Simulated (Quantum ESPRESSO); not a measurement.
# Bands by layer and vacuum level of monolayer T-PbI2

Wanted: the bands by layer, the work function or ionisation potential, and valence spectra of monolayer T-PbI2.

Program: Quantum ESPRESSO 7.5. Level of theory: DFT, PBEsol, plane waves, ultrasoft GBRV pseudopotentials, scalar-relativistic, in the first sound run; inputs show where later runs differ. Results are calculated unless marked as measured.

## Step 1: The structure

The structure is trigonal, space group P-3m1 (No. 164). Conventional cell: a = 4.555 Å, b = 4.555 Å, c = 6.977 Å, α = 90.00°, β = 90.00°, γ = 120.00°. Nearest to Pb lie 6 I at 3.21 Å. I has 3 Pb at 3.21 Å nearest. Farther neighbours and most contacts between anions are not listed.

## Step 2: The crystal that the slab is cut from

The crystal itself, as given and without relaxation, is the reference for what the surface changes.

scf.in

```
&control
  calculation = 'scf'
  prefix = 'pes'
  outdir = './tmp'
  pseudo_dir = './pp'
  tprnfor = .true.
  tstress = .true.
/
&system
  ibrav = 0
  nat = 3
  ntyp = 2
  ecutwfc = 40.0
  ecutrho = 200.0
  occupations = 'smearing'
  nbnd = 18
  smearing = 'fd'
  degauss = 0.00147
/
&electrons
  conv_thr = 1.8e-08
  mixing_beta = 0.5
  electron_maxstep = 120
/
ATOMIC_SPECIES
Pb 207.2000 pb_pbesol_v1.uspp.F.UPF
I 126.9045 i_pbesol_v1.uspp.F.UPF
CELL_PARAMETERS angstrom
 4.555000000 0.000000000 0.000000000
 -2.277500000 3.944745714 0.000000000
 0.000000000 0.000000000 6.977000000
ATOMIC_POSITIONS crystal
Pb 0.000000000 0.000000000 0.000000000
I 0.666666667 0.333333333 0.735000000
I 0.333333333 0.666666667 0.265000000
K_POINTS automatic
6 6 4 0 0 0
```

Started as:

```sh
$ OMP_NUM_THREADS=1 mpirun -n 4 pw.x -nk 4 -in scf.in > scf.out
```

The log of the run:

```text
Program PWSCF v.7.5 starts

     This program is part of the open-source Quantum ESPRESSO suite
     for quantum simulation of materials; please cite
         "P. Giannozzi et al., J. Phys.:Condens. Matter 21 395502 (2009);
         "P. Giannozzi et al., J. Phys.:Condens. Matter 29 465901 (2017);
         "P. Giannozzi et al., J. Chem. Phys. 152 154105 (2020);
          URL
     in publications or presentations arising from this work. More details at

     Parallel version (MPI & OpenMP), running on       4 processor cores
     Number of MPI processes:                 4
     Threads/MPI process:                     1

     MPI processes distributed on     1 nodes
     191695 MiB available memory on the printing compute node when the environment starts

     Current dimensions of program PWSCF are:
     Max number of different atomic species (ntypx) = 10
     Max number of k-points (npk) =  40000
     Max angular momentum in pseudopotentials (lmaxx) =  4
     Message from routine setup:
     using ibrav=0 with symmetry is DISCOURAGED, use correct ibrav instead

     K-points division:     npool     =       4
     Subspace diagonalization in iterative solution of the eigenvalue problem:
     a serial algorithm will be used

     G-vector sticks info
     --------------------
     sticks:   dense  smooth     PW     G-vecs:    dense   smooth      PW
     Sum        1027     823    241                40445    28943    4637

     Using Slab Decomposition

     bravais-lattice index     =            0
     lattice parameter (alat)  =       8.6077  a.u.
     unit-cell volume          =     846.0046 (a.u.)^3
     number of atoms/cell      =            3
     number of atomic types    =            2
     number of electrons       =        28.00
     number of Kohn-Sham states=           18
     kinetic-energy cutoff     =      40.0000  Ry
     charge density cutoff     =     200.0000  Ry
     scf convergence threshold =      1.8E-08
     mixing beta               =       0.5000
     number of iterations used =            8  plain     mixing
     Exchange-correlation= SLA  PW   PSX  PSC
                           (   1   4  10   8   0   0   0)

     celldm(1)=   8.607702  celldm(2)=   0.000000  celldm(3)=   0.000000
     celldm(4)=   0.000000  celldm(5)=   0.000000  celldm(6)=   0.000000

     crystal axes: (cart. coord. in units of alat)
               a(1) = (   1.000000   0.000000   0.000000 )
               a(2) = (  -0.500000   0.866025   0.000000 )
               a(3) = (   0.000000   0.000000   1.531723 )

     reciprocal axes: (cart. coord. in units 2 pi/alat)
               b(1) = (  1.000000  0.577350 -0.000000 )
               b(2) = (  0.000000  1.154701  0.000000 )
               b(3) = (  0.000000 -0.000000  0.652859 )

     PseudoPot. # 1 for Pb read from file:
     ./pp/pb_pbesol_v1.uspp.F.UPF
     Pseudo is Ultrasoft + core correction, Zval = 14.0
     Generated by new atomic code, or converted to UPF format
     Using radial grid of  899 points,  6 beta functions with:
                l(1) =   0
                l(2) =   0
                l(3) =   1
                l(4) =   1
                l(5) =   2
                l(6) =   2
     Q(r) pseudized with  6 coefficients,  rinner =    1.000   1.000   1.000
                                                       1.000   1.000

     PseudoPot. # 2 for I  read from file:
     ./pp/i_pbesol_v1.uspp.F.UPF
     Pseudo is Ultrasoft + core correction, Zval =  7.0
     Generated by new atomic code, or converted to UPF format
     Using radial grid of  893 points,  6 beta functions with:
                l(1) =   0
                l(2) =   0
                l(3) =   1
                l(4) =   1
                l(5) =   2
                l(6) =   2
     Q(r) pseudized with  8 coefficients,  rinner =    1.500   1.500   1.500
                                                       1.500   1.500

     atomic species   valence    mass     pseudopotential
     Pb               14.00   207.20000     Pb( 1.00)
     I                 7.00   126.90450     I ( 1.00)

     12 Sym. Ops., with inversion, found

   Cartesian axes

     site n.     atom                  positions (alat units)
         1        Pb     tau(   1) = (   0.0000000   0.0000000   0.0000000  )
         2        I      tau(   2) = (   0.5000000   0.2886751   1.1258167  )
         3        I      tau(   3) = (  -0.0000000   0.5773503   0.4059067  )

     number of k points=    24  Fermi-Dirac smearing, width (Ry)=  0.0015
                       cart. coord. in units 2pi/alat
        k(    1) = (   0.0000000   0.0000000   0.0000000), wk =   0.0138889
        k(    2) = (   0.0000000   0.0000000   0.1632148), wk =   0.0277778
        k(    3) = (   0.0000000   0.0000000  -0.3264297), wk =   0.0138889
        k(    4) = (   0.0000000   0.1924501   0.0000000), wk =   0.0833333
        k(    5) = (   0.0000000   0.1924501   0.1632148), wk =   0.0833333
        k(    6) = (   0.0000000   0.1924501  -0.3264297), wk =   0.0833333
        k(    7) = (   0.0000000   0.3849002   0.0000000), wk =   0.0833333
        k(    8) = (   0.0000000   0.3849002   0.1632148), wk =   0.0833333
        k(    9) = (   0.0000000   0.3849002  -0.3264297), wk =   0.0833333
        k(   10) = (   0.0000000  -0.5773503   0.0000000), wk =   0.0416667
        k(   11) = (   0.0000000  -0.5773503   0.1632148), wk =   0.0833333
        k(   12) = (   0.0000000  -0.5773503  -0.3264297), wk =   0.0416667
        k(   13) = (   0.1666667   0.2886751   0.0000000), wk =   0.0833333
        k(   14) = (   0.1666667   0.2886751   0.1632148), wk =   0.1666667
        k(   15) = (   0.1666667   0.2886751  -0.3264297), wk =   0.0833333
        k(   16) = (   0.1666667   0.4811252   0.0000000), wk =   0.1666667
        k(   17) = (   0.1666667   0.4811252   0.1632148), wk =   0.1666667
        k(   18) = (   0.1666667   0.4811252  -0.3264297), wk =   0.1666667
        k(   19) = (   0.3333333   0.5773503   0.0000000), wk =   0.0277778
        k(   20) = (   0.3333333   0.5773503   0.1632148), wk =   0.0555556
        k(   21) = (   0.3333333   0.5773503  -0.3264297), wk =   0.0277778
        k(   22) = (   0.0000000   0.1924501  -0.1632148), wk =   0.0833333
        k(   23) = (   0.0000000   0.3849002  -0.1632148), wk =   0.0833333
        k(   24) = (  -0.1666667   0.4811252  -0.1632148), wk =   0.1666667

     Dense  grid:    40445 G-vectors     FFT dimensions: (  40,  40,  60)

     Smooth grid:    28943 G-vectors     FFT dimensions: (  36,  36,  54)

     Estimated max dynamical RAM per process >      68.00 MB

[...]
total energy              =    -294.27710918 Ry
     estimated scf accuracy    <       0.01707728 Ry

     iteration #  3     ecut=    40.00 Ry     beta= 0.50
     Davidson diagonalization with overlap
     ethr =  6.10E-05,  avg # of iterations =  2.0

     negative rho (up, down):  1.469E-02 0.000E+00

     total cpu time spent up to now is        6.0 secs

     total energy              =    -294.28073471 Ry
     estimated scf accuracy    <       0.00105827 Ry

     iteration #  4     ecut=    40.00 Ry     beta= 0.50
     Davidson diagonalization with overlap
     ethr =  3.78E-06,  avg # of iterations =  2.3

     negative rho (up, down):  1.466E-02 0.000E+00

     total cpu time spent up to now is        7.2 secs

     total energy              =    -294.28085322 Ry
     estimated scf accuracy    <       0.00010090 Ry

     iteration #  5     ecut=    40.00 Ry     beta= 0.50
     Davidson diagonalization with overlap
     ethr =  3.60E-07,  avg # of iterations =  6.0

     negative rho (up, down):  1.473E-02 0.000E+00

     total cpu time spent up to now is        8.6 secs

     total energy              =    -294.28089992 Ry
     estimated scf accuracy    <       0.00000494 Ry

     iteration #  6     ecut=    40.00 Ry     beta= 0.50
     Davidson diagonalization with overlap
     ethr =  1.76E-08,  avg # of iterations =  3.7

     negative rho (up, down):  1.479E-02 0.000E+00

     total cpu time spent up to now is       10.0 secs

     total energy              =    -294.28090107 Ry
     estimated scf accuracy    <       0.00000082 Ry

     iteration #  7     ecut=    40.00 Ry     beta= 0.50
     Davidson diagonalization with overlap
     ethr =  2.93E-09,  avg # of iterations =  5.8

     negative rho (up, down):  1.479E-02 0.000E+00

     total cpu time spent up to now is       11.5 secs

     End of self-consistent calculation

          k = 0.0000 0.0000 0.0000 (  3573 PWs)   bands (ev):

   -12.2716 -12.2716 -12.2576 -12.2489 -12.2489  -8.4799  -7.7277  -3.1562
     2.5953   2.7562   2.7562   2.8513   2.8513   3.0727   6.1489   7.0908
     7.0908  10.0220

          k = 0.0000 0.0000 0.1632 (  3633 PWs)   bands (ev):

   -12.2716 -12.2716 -12.2575 -12.2489 -12.2489  -8.4121  -7.8270  -3.0597
     2.1386   2.6672   2.6672   2.9624   2.9624   3.5096   6.0241   6.9939
     6.9939  10.1607

          k = 0.0000 0.0000-0.3264 (  3626 PWs)   bands (ev):

   -12.2716 -12.2716 -12.2575 -12.2489 -12.2489  -8.3120  -7.9578  -2.9605
     1.8588   2.6213   2.6213   3.0310   3.0310   3.7763   5.8950   6.9010
     6.9010  10.0825

          k = 0.0000 0.1925 0.0000 (  3619 PWs)   bands (ev):

   -12.2823 -12.2687 -12.2549 -12.2503 -12.2471  -8.3548  -7.6716  -3.2359
     1.5367   2.1728   2.3065   3.0456   3.1492   3.5462   6.5208   6.9714
     7.2587  10.0597

          k = 0.0000 0.1925 0.1632 (  3626 PWs)   bands (ev):

   -12.2824 -12.2687 -12.2549 -12.2503 -12.2471  -8.2912  -7.7595  -3.1851
     1.7808   2.2270   2.4327   2.6732   2.8747   3.4349   6.7273   7.1801
     7.3601  10.2523

          k = 0.0000 0.1925-0.3264 (  3624 PWs)   bands (ev):

   -12.2824 -12.2687 -12.2548 -12.2503 -12.2471  -8.1972  -7.8781  -3.1200
     1.8084   2.1711   2.4143   2.5138   2.9103   3.5541   6.5703   7.2373
     7.4191  10.0510

          k = 0.0000 0.3849 0.0000 (  3621 PWs)   bands (ev):

   -12.3047 -12.2658 -12.2563 -12.2449 -12.2403  -8.0473  -7.5861  -3.4876
     0.9272   1.4743   1.8486   2.7161   3.0405   3.4571   6.5730   7.4234
     7.9513   9.1025

          k = 0.0000 0.3849 0.1632 (  3617 PWs)   bands (ev):

   -12.3049 -12.2659 -12.2563 -12.2449 -12.2403  -8.0002  -7.6390  -3.5084
     1.1176   1.7070   1.9630   2.5023   2.8419   2.9816   6.9531   7.6684
     8.2239   9.6395

          k = 0.0000 0.3849-0.3264 (  3616 PWs)   bands (ev):

[...]
7.7354   9.5809

          k = 0.0000-0.5774 0.0000 (  3632 PWs)   bands (ev):

[...]
8.4910   8.7421

          k = 0.0000-0.5774 0.1632 (  3612 PWs)   bands (ev):

[...]
7.9006   9.0944

          k = 0.0000-0.5774-0.3264 (  3616 PWs)   bands (ev):

[...]
7.9035   9.4762

          k = 0.1667 0.2887 0.0000 (  3617 PWs)   bands (ev):

[...]
7.5819   9.8049

          k = 0.1667 0.2887 0.1632 (  3619 PWs)   bands (ev):

[...]
7.8079   9.7273

          k = 0.1667 0.2887-0.3264 (  3610 PWs)   bands (ev):

[...]
7.7897   9.8287

          k = 0.1667 0.4811 0.0000 (  3610 PWs)   bands (ev):

[...]
8.2575   9.3007

          k = 0.1667 0.4811 0.1632 (  3606 PWs)   bands (ev):

[...]
8.1787   9.6892

          k = 0.1667 0.4811-0.3264 (  3606 PWs)   bands (ev):

[...]
7.7317   9.9792

          k = 0.3333 0.5774 0.0000 (  3606 PWs)   bands (ev):

[...]
8.3338  10.0925

          k = 0.3333 0.5774 0.1632 (  3579 PWs)   bands (ev):

[...]
8.1245  10.3216

          k = 0.3333 0.5774-0.3264 (  3606 PWs)   bands (ev):

   -12.2926 -12.2926 -12.2451 -12.2451 -12.2437  -7.6455  -7.6455  -3.7443
     0.7545   0.7545   1.0803   3.0153   3.0153   3.6969   7.0838   7.0838
     7.9065  10.7236

          k = 0.0000 0.1925-0.1632 (  3626 PWs)   bands (ev):

   -12.2824 -12.2687 -12.2548 -12.2503 -12.2471  -8.2912  -7.7605  -3.1708
     1.5401   2.1126   2.2970   2.9834   3.0733   3.6984   6.3777   7.1396
     7.1986   9.7828

          k = 0.0000 0.3849-0.1632 (  3617 PWs)   bands (ev):

   -12.3048 -12.2658 -12.2563 -12.2449 -12.2403  -7.9979  -7.6454  -3.4642
     0.6873   1.5927   1.9047   2.9437   3.0231   3.4324   6.5804   7.4916
     7.5085   9.1095

          k =-0.1667 0.4811-0.1632 (  3606 PWs)   bands (ev):

   -12.3070 -12.2737 -12.2536 -12.2441 -12.2383  -7.8054  -7.6103  -3.6565
     0.6220   1.3869   1.6185   2.3805   2.9037   3.4728   7.0011   7.6399
     7.9120   9.4291

     the Fermi energy is     5.0636 ev

!    total energy              =    -294.28090143 Ry
     estimated scf accuracy    <       0.00000002 Ry
     smearing contrib. (-TS)   =       0.00000000 Ry
     internal energy E=F+TS    =    -294.28090143 Ry

     The total energy is F=E-TS. E is the sum of the following terms:
     one-electron contribution =     -75.29498350 Ry
     hartree contribution      =      51.82987961 Ry
     xc contribution           =    -158.76123730 Ry
     ewald contribution        =    -112.05456024 Ry

     convergence has been achieved in   7 iterations

     negative rho (up, down):  1.479E-02 0.000E+00

     Forces acting on atoms (cartesian axes, Ry/au):

     atom    1 type  1   force =     0.00000000    0.00000000    0.00000000
     atom    2 type  2   force =     0.00000000    0.00000000   -0.00003825
     atom    3 type  2   force =     0.00000000    0.00000000    0.00003825

     Total force =     0.000054     Total SCF correction =     0.000186
     SCF correction compared to forces is large: reduce conv_thr to get better values

     Computing stress (Cartesian axis) and pressure

     negative rho (up, down):  1.479E-02 0.000E+00
          total   stress  (Ry/bohr**3)                   (kbar)     P=        0.31
  -0.00000110  -0.00000000   0.00000000           -0.16       -0.00        0.00
  -0.00000000  -0.00000110   0.00000000           -0.00       -0.16        0.00
   0.00000000   0.00000000   0.00000844            0.00        0.00        1.24

     XML data file, charge density, pseudopotentials, collected wavefunctions

     Called by init_run:

     Called by electrons:

     Called by c_bands:

     Called by *egterg:

     Called by h_psi:
                                        0.00s GPU  (     242 calls)

     General routines

     Parallel routines

=------------------------------------------------------------------------------=
   JOB DONE.
=------------------------------------------------------------------------------=
```

It took 13 s on 4 MPI ranks of Arm Neoverse N1, shared host; 53 s of CPU time.

Numbers from this step:

```yaml
free_energy: -4003.8956 eV
fermi_energy: 5.064 eV
pressure: 0.031 GPa
gap_on_the_k_mesh: 2.119 eV
```

At this level the gap is 2.12 eV on the k-mesh of the self-consistent run, which can miss the band edges.

(Part 1 of 6 ends here.)

[Logs are printed without paths, hosts, clocks, repeated set-up lines and the standing remarks that a program may print on its own settings, such as how far it seeks lower states.]

[Hosts, paths, dates, database ids (printed as entryN), source tags and the programs' standing remarks are cut or masked in the printed files.]

[Maps of the electrostatic potential energy from the unnamed code leave out the sawtooth potential of an applied field or a dipole correction, so their vacuum need not be flat; work functions include it.]
